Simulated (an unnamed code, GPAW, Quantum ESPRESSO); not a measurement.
# Bands by layer and vacuum level of monolayer TaSeS, part 7 of 7

Wanted: the bands by layer, the work function or ionisation potential, and valence spectra of monolayer TaSeS.

unnamed code, Quantum ESPRESSO 7.5 and GPAW 26.7.0; DFT, PBEsol, plane-wave PAW, default files, scalar-relativistic (the session's first sound run).

So far, work function, upper face (eV): step 3 (relaxation, PBEsol) 5.04; step 4 (layer-resolved bands, DOS and potential, PBEsol) 5.04; step 5 (with spin–orbit coupling, PBEsol spin-orbit) 5.04; step 7 (Quantum ESPRESSO: planar potential) 5.03.

## 10. GPAW, plane waves

This step: DFT, PBEsol, PAW datasets of GPAW, plane waves, scalar-relativistic (GPAW 26.7.0).

GPAW, with its own PAW datasets and plane waves, is a further check on the main run's cell.

run.py

```python
import json
import numpy as np
from ase import Atoms
from ase.parallel import paropen
from gpaw import GPAW, PW, FermiDirac, Mixer, MixerDif, setup_paths

setup_paths.insert(0, '.')
atoms = Atoms(['S', 'Ta', 'Se'],
              cell=[[3.433328, 0.0, 0.0], [-1.716664, 2.973349, 0.0], [0.0, 0.0, 18.210132]],
              scaled_positions=[[0.333333, 0.666667, 0.585915], [-0.0, -0.0, 0.505568], [0.666667, 0.333333, 0.414104]],
              pbc=(True, True, False),
              magmoms=[0.0, -0.6, 0.0])
params = dict(mode=PW(420),
              xc='PBEsol',
              kpts={'size': (12, 12, 1), 'gamma': True},
              occupations=FermiDirac(0.05),
              nbands=-8,
              maxiter=200,
              txt='gs.txt',
              mixer=MixerDif(0.05, 8, 80),
              poissonsolver={'dipolelayer': 'xy'})
atoms.calc = calc = GPAW(**params)
atoms.get_potential_energy()
ef = calc.get_fermi_level()
nk, ns = len(calc.get_ibz_k_points()), calc.get_number_of_spins()
out = dict(free=atoms.get_potential_energy(force_consistent=True), ef=ef, nel=calc.get_number_of_electrons(), cell=atoms.cell[:], frac=atoms.get_scaled_positions(wrap=False),
           eig=[[calc.get_eigenvalues(k, s) for k in range(nk)] for s in range(ns)], forces=atoms.get_forces(apply_constraint=False), moments=atoms.get_magnetic_moments())
out['v'] = calc.get_electrostatic_potential().mean(axis=(0, 1))
out['site_potential'] = calc.get_atomic_electrostatic_potentials()
dos = calc.dos(shift_fermi_level=False)
e = ef + np.arange(-30, 12, 0.05)
out['e'], out['dos'] = e - ef, dos.raw_dos(e, width=0.15)
kpts = [[0.333333, 0.333333, 0.0], [0.316667, 0.316667, 0.0], [0.3, 0.3, 0.0], [0.283333, 0.283333, 0.0], ..., [0.35, 0.3, 0.0]]  # list cut here
bands = calc.fixed_density(kpts=kpts, symmetry='off', txt='bands.txt', convergence={'bands': -2})
out['band_e'] = [[bands.get_eigenvalues(k, s) for k in range(len(kpts))] for s in range(ns)]
bands.write('bands.gpw', mode='all')
with paropen('out.json', 'w') as f:
    json.dump(out, f, default=lambda a: a.tolist())
```

On the command line:

```
gpaw-setup -f PBEsol S > setup.log
gpaw-setup -f PBEsol Ta > setup.log
gpaw-setup -f PBEsol Se > setup.log
OMP_NUM_THREADS=1 mpirun -n 4 gpaw python run.py > run.log
```

Numbers of over 12 decimals in the logs are rounded to 6 here.

Output:

```text
__  _  _
 | _ |_)|_||  |
 |__||  | ||/\| - 26.7.0

units:  Angstrom and eV
cores:  4
OpenMP: True

Versions:

Paths:

Git-hashes:

OMP_NUM_THREADS: 1

Environment variables:
  GPAW_CPUPY:          False
  GPAW_DEBUG:          False
  GPAW_MPI_BACKEND:    cgpaw
  GPAW_MPI_OPTIONS:    None
  GPAW_NO_C_EXTENSION: False
  GPAW_NO_GPU_MPI:     False
  GPAW_TRACE:          False
  GPAW_USE_GPUS:       False

Input parameters:
  mode=PW(ecut=420.0),
  kpts=MonkhorstPack(size=(12, 12, 1), gamma=True),
  maxiter=200,
  mixer=Pulay(name='pulay', nmaxold=8, beta=0.05, weight=80, sigma=0.015, g_ss=None),
  nbands=-8,
  occupations=Occupations(name='fermi-dirac', width=0.05, fixmagmom=False),
  poissonsolver=PoissonSolver(dipolelayer='xy'),
  xc=XC(name='PBEsol')

Diagonalizing LCAO Hamiltonian
Converting LCAO to pw mode

         S

       Ta
            Se

Atoms  # Å, Bohr magnetons
|   | symbol |         x |        y |         z |    initial magnetic moments |
|---|--------|-----------|----------|-----------|-----------------------------|
| 0 |      S | -0.000002 | 1.982234 | 10.669589 | ( 0.0000,  0.0000,  0.0000) |
| 1 |     Ta |  0.000000 | 0.000000 |  9.206460 | ( 0.0000,  0.0000, -0.6000) |
| 2 |     Se |  1.716666 | 0.991115 |  7.540889 | ( 0.0000,  0.0000,  0.0000) |

Unit cell  # Å
| periodic |         x |        y |         z |   lengths |     angles |
|----------|-----------|----------|-----------|-----------|------------|
|      yes |  3.433328 | 0.000000 |  0.000000 |  3.433328 |  90.000000 |
|      yes | -1.716664 | 2.973349 |  0.000000 |  3.433328 |  90.000000 |
|       no |  0.000000 | 0.000000 | 18.210132 | 18.210132 | 120.000002 |

Number of symmetries: 1
Symmetry operations  # r_c * U_cc + t_c -> r_c
|   | kind |            matrix            |
|---|------|------------------------------|
| 0 |  E   |  1, 0, 0,  0, 1, 0,  0, 0, 1 |

BZ-sampling:
  Number of BZ points: 144
  Number of IBZ points: 74

  Monkhorst-Pack size: [12, 12, 1]
  Monkhorst-Pack shift: [0.041667, 0.041667, 0.0]

K-points  # in reciprocal-cell coordinates
|     |                                coordinates |     weight |
|-----|--------------------------------------------|------------|
|   0 | ( -0.00000000,  -0.00000000,   0.00000000) | 0.00694444 |
|   1 | ( -0.00000000,   0.08333333,   0.00000000) | 0.01388889 |
|   2 | ( -0.00000000,   0.16666667,   0.00000000) | 0.01388889 |
|   3 | ( -0.00000000,   0.25000000,   0.00000000) | 0.01388889 |
|   4 | ( -0.00000000,   0.33333333,   0.00000000) | 0.01388889 |
|   5 | ( -0.00000000,   0.41666667,   0.00000000) | 0.01388889 |
|   6 | ( -0.00000000,   0.50000000,   0.00000000) | 0.00694444 |
|   7 | (  0.08333333,  -0.41666667,   0.00000000) | 0.01388889 |
|   8 | (  0.08333333,  -0.33333333,   0.00000000) | 0.01388889 |
|   9 | (  0.08333333,  -0.25000000,   0.00000000) | 0.01388889 |
| ... |                                            |            |
|  73 | (  0.50000000,   0.50000000,   0.00000000) | 0.00694444 |

Plane wave coefficients: 3660
Cutoff: 420.0 eV

Spin-components: 2 (collinear spins)
Bands:           21
Projectors:      16
Spin-degeneracy: 1
Datatype:        complex128

  Storage: CPU
  Wave functions: 178_473_792 bytes (44_618_448 per core)
  Projectors: 118_982_528 bytes (29_745_632 per core)

Parallelization:
  kpt:    4
  domain: 1
  band:   1

Density:
  Valence electrons: 25.0
  Components: 2
  Grid points: [18 18 90]
  Charge: 0.0  # |e|

Potential:
  Grid points: [18 18 90]

species:
  S:
    name:    Sulfur
    Z:       16.0
    valence: 6
    core:    10
    charge:  0.0  # [|e|]
    compensation charges:
      type: gauss
      rc: 0.24  # [Å]
      lmax: 2
    cutoffs:
      filter: 1.77  # [Å]
      core: 1.66  # [Å]
    projectors
    | kind |    occ | energy [eV] | rcut [Å] |
    |------|--------|-------------|----------|
    |   3s |  2.000 |     -17.192 |    0.974 |
    |   3p |  4.000 |      -6.978 |    0.979 |
    |    s |        |      10.020 |    0.974 |
    |    p |        |      20.234 |    0.979 |
    |    d |        |       0.000 |    0.900 |

    Using partial waves for S as LCAO basis

  Ta:
    name:    Tantalum
    Z:       73.0
    valence: 13
    core:    60
    charge:  0.0  # [|e|]
    compensation charges:
      type: gauss
      rc: 0.42  # [Å]
      lmax: 2
    cutoffs:
      filter: 2.36  # [Å]
      core: 3.45  # [Å]
    projectors
    | kind |    occ | energy [eV] | rcut [Å] |
    |------|--------|-------------|----------|
    |   5s |  2.000 |     -72.818 |    1.365 |
    |   6s |  2.000 |      -5.457 |    1.365 |
    |   5p |  6.000 |     -39.444 |    1.349 |
    |   6p |  0.000 |      -1.369 |    1.349 |
    |   5d |  3.000 |      -3.632 |    1.307 |
    |    d |        |      23.579 |    1.307 |

    Using partial waves for Ta as LCAO basis

  Se:
    name:    Selenium
    Z:       34.0
    valence: 6
    core:    28
    charge:  0.0  # [|e|]
    compensation charges:
      type: gauss
      rc: 0.27  # [Å]
      lmax: 2
    cutoffs:
      filter: 1.77  # [Å]
      core: 2.67  # [Å]
    projectors
    | kind |    occ | energy [eV] | rcut [Å] |
    |------|--------|-------------|----------|
    |   4s |  2.000 |     -17.281 |    0.847 |
    |   4p |  4.000 |      -6.511 |    1.005 |
    |    s |        |       9.930 |    0.847 |
    |    p |        |      20.700 |    1.005 |
    |    d |        |       0.000 |    0.847 |

    Using partial waves for Se as LCAO basis

Reference energy: -500944.671244  # eV

eigensolver:
  PPCG
  Converge bands: occupied
  niter=2

density mixing:
  Pulay-Mixer
  Linear mixing parameters: 0.05
  Old densities: 8
  Fourier metric: weight=80, sigma=0.015

occupation numbers:
  Fermi-Dirac:
    width: 0.0500  # eV

<gpaw.new.pw.poisson.DipoleLayerPWPoissonSolver object at 0xef6377fbe00>
xc functional:
  name: PBEsol with 2 nearest neighbor stencil

convergence criteria:
- Maximum [total energy] change in last 3 cyles: 0.0005 eV / valence electron
- Maximum integral of absolute [dens]ity change: 0.0001 electrons / valence electron
- Maximum integral of absolute [eigenst]ate change: 4e-08 eV^2 / valence electron
maximum number of iterations: 200

SCF iterations
|iter     |      energy | eigst |  dens |  magmom |
|---------|-------------|-------|-------|---------|
|iter:   1|  -21.921142 | +0.13 |       |  -0.5989|
|iter:   2|  -21.858053 | -1.36 | -1.06 |  -0.5780|
|iter:   3|  -21.590185 | -1.64 | -1.10 |  -0.4684|
|iter:   4|  -21.562768 | -2.65 | -1.30 |  -0.4351|
|iter:   5|  -21.537185 | -2.51 | -1.36 |  -0.3569|
|iter:   6|  -21.538840 | -2.89 | -1.51 |  -0.2737|
|iter:   7|  -21.570669 | -2.44 | -1.70 |  -0.1405|
|iter:   8|  -21.541319 | -2.59 | -1.77 |  -0.1328|
|iter:   9|  -21.541611 | -3.96 | -2.30 |  -0.1163|
|iter:  10|  -21.542252c| -4.48 | -2.38 |  -0.0793|
|iter:  11|  -21.542322c| -5.04 | -2.62 |  -0.0734|
|iter:  12|  -21.542743c| -4.97 | -2.68 |  -0.0423|
|iter:  13|  -21.542853c| -5.54 | -2.94 |  -0.0291|
|iter:  14|  -21.542925c| -5.65 | -3.06 |  -0.0168|
|iter:  15|  -21.542955c| -5.79 | -3.26 |  -0.0066|
|iter:  16|  -21.542959c| -6.52 | -3.61 |  -0.0036|
|iter:  17|  -21.542960c| -7.34 | -3.82 |  -0.0030|
|iter:  18|  -21.542961c| -7.62c| -3.91 |  -0.0025|
|iter:  19|  -21.542961c| -7.76c| -4.01c|  -0.0018|

Converged in 19 steps
Energy contributions relative to reference atoms: (reference = -500944.671244)

Energy contributions:
  Kinetic:          19.150657
  Coulomb:         -21.013494
  Zero:             -0.269052
  External:          0.000000
  Xc:              -19.404259
  Entropy:          -0.013625
  Spinorbit:         0.000000
  ----------------------------
  Free energy:     -21.549773
  Extrapolated:    -21.542961

dipole moment: (-5.655310, -10.986224, -0.020853)  # |e|*Ang

Total magnetic moment: (0.000000, 0.000000, -0.001848)

Local magnetic moments
|        x |        y |         z |
|----------|----------|-----------|
| 0.000000 | 0.000000 |  0.000010 |  # S    0
| 0.000000 | 0.000000 | -0.001341 |  # Ta   1
| 0.000000 | 0.000000 |  0.000132 |  # Se   2

Fermi level: -0.633
Eigenvalues  # (at kpt = [-0.000, -0.000, 0.000])
| band index |      eig [eV] | occ [0-1] |      eig [eV] | occ [0-1] |
|------------|---------------|-----------|---------------|-----------|
|          0 |       -69.304 |     1.000 |       -69.305 |     1.000 |
|        ... |               |           |               |           |
|          4 |       -15.381 |     1.000 |       -15.381 |     1.000 |
|          5 |       -14.016 |     1.000 |       -14.016 |     1.000 |
|          6 |        -6.763 |     1.000 |        -6.764 |     1.000 |
|          7 |        -4.374 |     1.000 |        -4.374 |     1.000 |
|          8 |        -4.374 |     1.000 |        -4.374 |     1.000 |
|          9 |        -3.214 |     1.000 |        -3.214 |     1.000 |
|         10 |        -1.030 |     1.000 |        -1.029 |     1.000 |
|         11 |        -1.030 |     1.000 |        -1.029 |     1.000 |
|         12 |        -0.589 |     0.295 |        -0.591 |     0.301 |
|         13 |        -0.589 |     0.295 |        -0.591 |     0.301 |
|         14 |        -0.261 |     0.001 |        -0.263 |     0.001 |
|         15 |         3.366 |     0.000 |         3.366 |     0.000 |
|         16 |         3.407 |     0.000 |         3.407 |     0.000 |
|         17 |         3.407 |     0.000 |         3.407 |     0.000 |
|         18 |         4.071 |     0.000 |         4.071 |     0.000 |
|         19 |         4.305 |     0.000 |         4.305 |     0.000 |
|         20 |         4.680 |     0.000 |         4.680 |     0.000 |

No gap
No difference between direct/indirect transitions
vacuum-level: 4.230  # V
Workfunctions: 5.048, 4.678 eV (top, bottom)

Forces  # eV/Ang
|        x |        y |        z |
|----------|----------|----------|
|  0.00000 |  0.00000 |  0.06803 |  # S    0
| -0.00000 |  0.00000 |  0.01561 |  # Ta   1
| -0.00001 | -0.00000 | -0.08589 |  # Se   2

  Forces:  0.157  #

Max RSS: 344.145  # MiB
```

Numbers from this step:

```
free energy               : -21.55 eV
Fermi energy              : -0.6329 eV
site moments              : 0, -0.001, 0 μB
absolute magnetization    : 0 μB
work function, upper face : 5.048 eV
work function, lower face : 4.678 eV
DOS at the Fermi level    : 1.676 states/eV/cell
```

A(k,E), total, spin up over k along the path and E. Zero: Fermi level.

Ten even steps from '0' (0.02 eV⁻¹) to '9' (4.54 eV⁻¹), each cell a mean:
```
841000003100000047510000000038
356443222430002741000000000023
002432222365356100000000000210
000013444448984200000000002100
000000000002720133000000031000
000000000016462001332100310000
000000000152014300012333100000
000000013430002243211222000000
000002333520001445533222200000
000132133333333310142000220000
003311323000100020002444465310
652133341000000022100000013256
777754124446764436444444444777
002541220142124201323444455300
023113313300000231241011110220
553345651000000013334433334355
742343233000000023420000000137
023310001331112320023000000231
000000000012331000001310013200
000000000000000000000033320000
000000000000000000000000000000
000000000000000000000000000000
```
Columns: k along the path (Å⁻¹) from 0 to 2.89; rows upwards: E (eV) from -7.7 to 1.61.

Peaks of A(k,E) at the labelled points: for each region the eleven nearest the zero at most, each over 6 % of that point's highest, and the highest may be left out; weight and spread sum the levels within three half widths or 0.3 eV, so near peaks share levels. Peaks of the spectral function, the first 40 of 72 rows:

| point | weight on | E (eV) | A (1/eV) | weight near the peak | rms spread of levels (eV) |
| --- | --- | --- | --- | --- | --- |
| K | total | -5.38 | 10.19 | 6 | 0.128 |
| K | total | -5.24 | 11.29 | 6 | 0.128 |
| K | total | -5.1 | 10.2 | 6 | 0.128 |
| K | total | -3.46 | 20.48 | 6 | 0.035 |
| K | total | 1.2 | 8.903 | 4 | 0.144 |
| K | total | 1.5 | 14.99 | 4 | 0.025 |
| K | top | -5.38 | 3.761 | 1.863 | 0.078 |
| K | top | -5.24 | 5.175 | 1.863 | 0.078 |
| K | top | -3.5 | 6.083 | 1.88 | 0.04 |
| K | top | 1.2 | 0.99 | 0.585 | 0.138 |
| K | top | 1.5 | 2.406 | 0.647 | 0.025 |
| K | middle | -5.24 | 1.347 | 0.734 | 0.122 |
| K | middle | -5.1 | 1.628 | 0.734 | 0.122 |
| K | middle | -3.48 | 3.605 | 1.028 | 0.03 |
| K | middle | 1.2 | 5.011 | 2.029 | 0.142 |
| K | middle | 1.5 | 6.193 | 1.628 | 0.025 |
| K | bottom | -5.4 | 2.566 | 0.581 | 0.01 |
| K | bottom | -5.08 | 4.179 | 1.021 | 0.008 |
| K | bottom | -3.46 | 7.374 | 1.93 | 0.018 |
| K | bottom | 1.52 | 3.177 | 0.863 | 0.024 |
| Γ | total | -6.14 | 7.883 | 2 | 0 |
| Γ | total | -3.74 | 15.98 | 4 | 0 |
| Γ | total | -2.58 | 8.079 | 2 | 0 |
| Γ | total | -0.4 | 16.5 | 4 | 0 |
| Γ | total | 0.04 | 16.87 | 4 | 0.001 |
| Γ | total | 0.36 | 8.961 | 2 | 0.001 |
| Γ | top | -6.14 | 2.217 | 0.563 | 0 |
| Γ | top | -3.74 | 4.592 | 1.15 | 0 |
| Γ | top | -2.58 | 2.002 | 0.495 | 0 |
| Γ | top | -0.4 | 4.962 | 1.228 | 0 |
| Γ | top | 0.04 | 1.887 | 0.398 | 0.001 |
| Γ | top | 0.36 | 2.684 | 0.648 | 0.001 |
| Γ | middle | -6.14 | 2.942 | 0.747 | 0 |
| Γ | middle | -3.74 | 5.006 | 1.255 | 0 |
| Γ | middle | -2.58 | 0.863 | 0.208 | 0 |
| Γ | middle | -0.4 | 1.009 | 0.194 | 0 |
| Γ | middle | 0.04 | 7.067 | 1.752 | 0.001 |
| Γ | middle | 0.36 | 1.78 | 0.346 | 0.001 |
| Γ | bottom | -6.14 | 1.666 | 0.423 | 0 |
| Γ | bottom | -3.74 | 1.498 | 0.371 | 0 |

From the Fermi level. Planar mean, electrostatic potential against z:

z (Å), planar mean, electrostatic potential (eV) and a bar from the least value:
```
        0        4.9 ##############################
        1        4.7 ##############################
        2        4.7 ##############################
        3        4.7 ##############################
        4        4.7 ##############################
        5        4.7 #############################
        6        4.2 #############################
        7       -4.6 #################
        8       -9.0 ############
        9      -18.0 
       10       -7.5 ##############
       11       -8.3 #############
       12        4.4 #############################
       13        5.0 ##############################
       14        5.0 ##############################
       15        5.0 ##############################
       16        5.0 ##############################
       17        5.0 ##############################
       18        5.0 ##############################
```

The DOS has structure finer than the step of the table below, so its rows give means over 0.5 eV, whole bins alone (the curve runs from -16.1 to 4.55 eV). Peaks (eV: height): -13.25: 5.11, -4.95: 4.57, -3.75: 5.83, -2.75: 3.01, -2.35: 3.23, 2.05: 3.05, 4.05: 2.91.

Table of DOS by E, zero at the Fermi level; means over each step:

| E (eV) | DOS (states/eV/cell) |
| --- | --- |
| -15.5 | 0 |
| -15.0 | 0.0471 |
| -14.5 | 0.500 |
| -14.0 | 0.684 |
| -13.5 | 2.35 |
| -13.0 | 3.95 |
| -12.5 | 0.463 |
| -12.0 | 0 |
| -11.5 | 0 |
| -11.0 | 0 |
| -10.5 | 0 |
| -10.0 | 0 |
| -9.5 | 0 |
| -9.0 | 0 |
| -8.5 | 0 |
| -8.0 | 0 |
| -7.5 | 0 |
| -7.0 | 0.0203 |
| -6.5 | 0.654 |
| -6.0 | 1.45 |
| -5.5 | 1.75 |
| -5.0 | 3.36 |
| -4.5 | 1.87 |
| -4.0 | 3.85 |
| -3.5 | 3.35 |
| -3.0 | 1.93 |
| -2.5 | 2.70 |
| -2.0 | 1.98 |
| -1.5 | 0.814 |
| -1.0 | 0.593 |
| -0.5 | 1.15 |
| 0.0 | 1.66 |
| 0.5 | 1.09 |
| 1.0 | 1.83 |
| 1.5 | 1.99 |
| 2.0 | 2.13 |
| 2.5 | 1.80 |
| 3.0 | 0.690 |
| 3.5 | 2.51 |
| 4.0 | 2.34 |

Levels are drawn here with a half width of 0.08 eV, so heights of A(k,E) don't compare between steps with other widths.

## 11. Cross-check between programs

Same cell, functional and SCF mesh; potentials, basis and cutoffs are each program's own. Levels count from each run's own zero.

| quantity | unnamed code | QE | GPAW |
| --- | --- | --- | --- |
| work function, upper face (eV) | 5.04 | 5.03 | 5.05 |
| level at K (eV) | 1.20 | 1.20 | 1.19 |
| level at K (eV) | 1.20 | 1.20 | 1.19 |
| level at K (eV) | 1.49 | 1.49 | 1.48 |
| level at K (eV) | 1.49 | 1.49 | 1.48 |
| level at Γ (eV) | 0.04 | 0.05 | 0.04 |
| level at Γ (eV) | 0.04 | 0.05 | 0.04 |
| level at Γ (eV) | 0.37 | 0.37 | 0.37 |
| level at Γ (eV) | 0.37 | 0.37 | 0.37 |
| level at M (eV) | -1.76 | -1.77 | -1.76 |
| level at M (eV) | -1.76 | -1.77 | -1.76 |
| level at M (eV) | -1.06 | -1.06 | -1.06 |
| level at M (eV) | -1.06 | -1.06 | -1.06 |

## 12. Outcome

- work function: 5.04 eV (other face 4.66 eV)

The Fermi level of monolayer TaSeS lies 5.04 eV (other face 4.66 eV) below the vacuum. At 21.2 eV the valence spectrum has its highest listed peaks within 10.8 eV at 0.4 eV (Ta 5d), 2.5 eV (mixed, Ta 5d leading) and 3.8 eV (Ta 5d). At 1486.7 eV the valence spectrum has its highest listed peaks within 13 eV at 0.5 eV (Ta 5d), 2.5 eV (mixed, Se 4p leading) and 3.8 eV (Ta 5d), and the deeper S 3s line at 13.2 eV is higher still. The shell named is the one with most of the intensity, cross sections included, not always the one with most states there. In the main run, from 1486.7 eV towards hard X-rays the Se 4s share grows by 12 points, as its cross section falls more slowly with photon energy than those of the shells it gains on. With spin-orbit coupling on, the work function stays within 0.02 eV. The plane-wave programs agree on the work function, upper face to 0.01 eV. Over the 12 levels in this table, those of QE differ from the unnamed code's by 0.001 eV on average and 0.004 eV at most, matching each to the nearest level within 0.3 eV. Over the 12 levels in this table, those of GPAW differ from the unnamed code's by 0.004 eV on average and 0.007 eV at most, matching each to the nearest level within 0.3 eV. The structure comes from a computed Materials Project entry, not from a measurement. The in-plane lattice is the parent's, not this functional's own. Small or evenly spaced maxima in the DOS and spectra can be ripples of the k-mesh.

[Logs are printed without paths, hosts, clocks, repeated set-up lines and the standing remarks that a program may print on its own settings, such as how far it seeks lower states.]

[Hosts, paths, dates, database ids (printed as entryN), source tags and the programs' standing remarks are cut or masked in the printed files.]

[Maps of the electrostatic potential energy from the unnamed code leave out the sawtooth potential of an applied field or a dipole correction, so their vacuum need not be flat; work functions include it.]
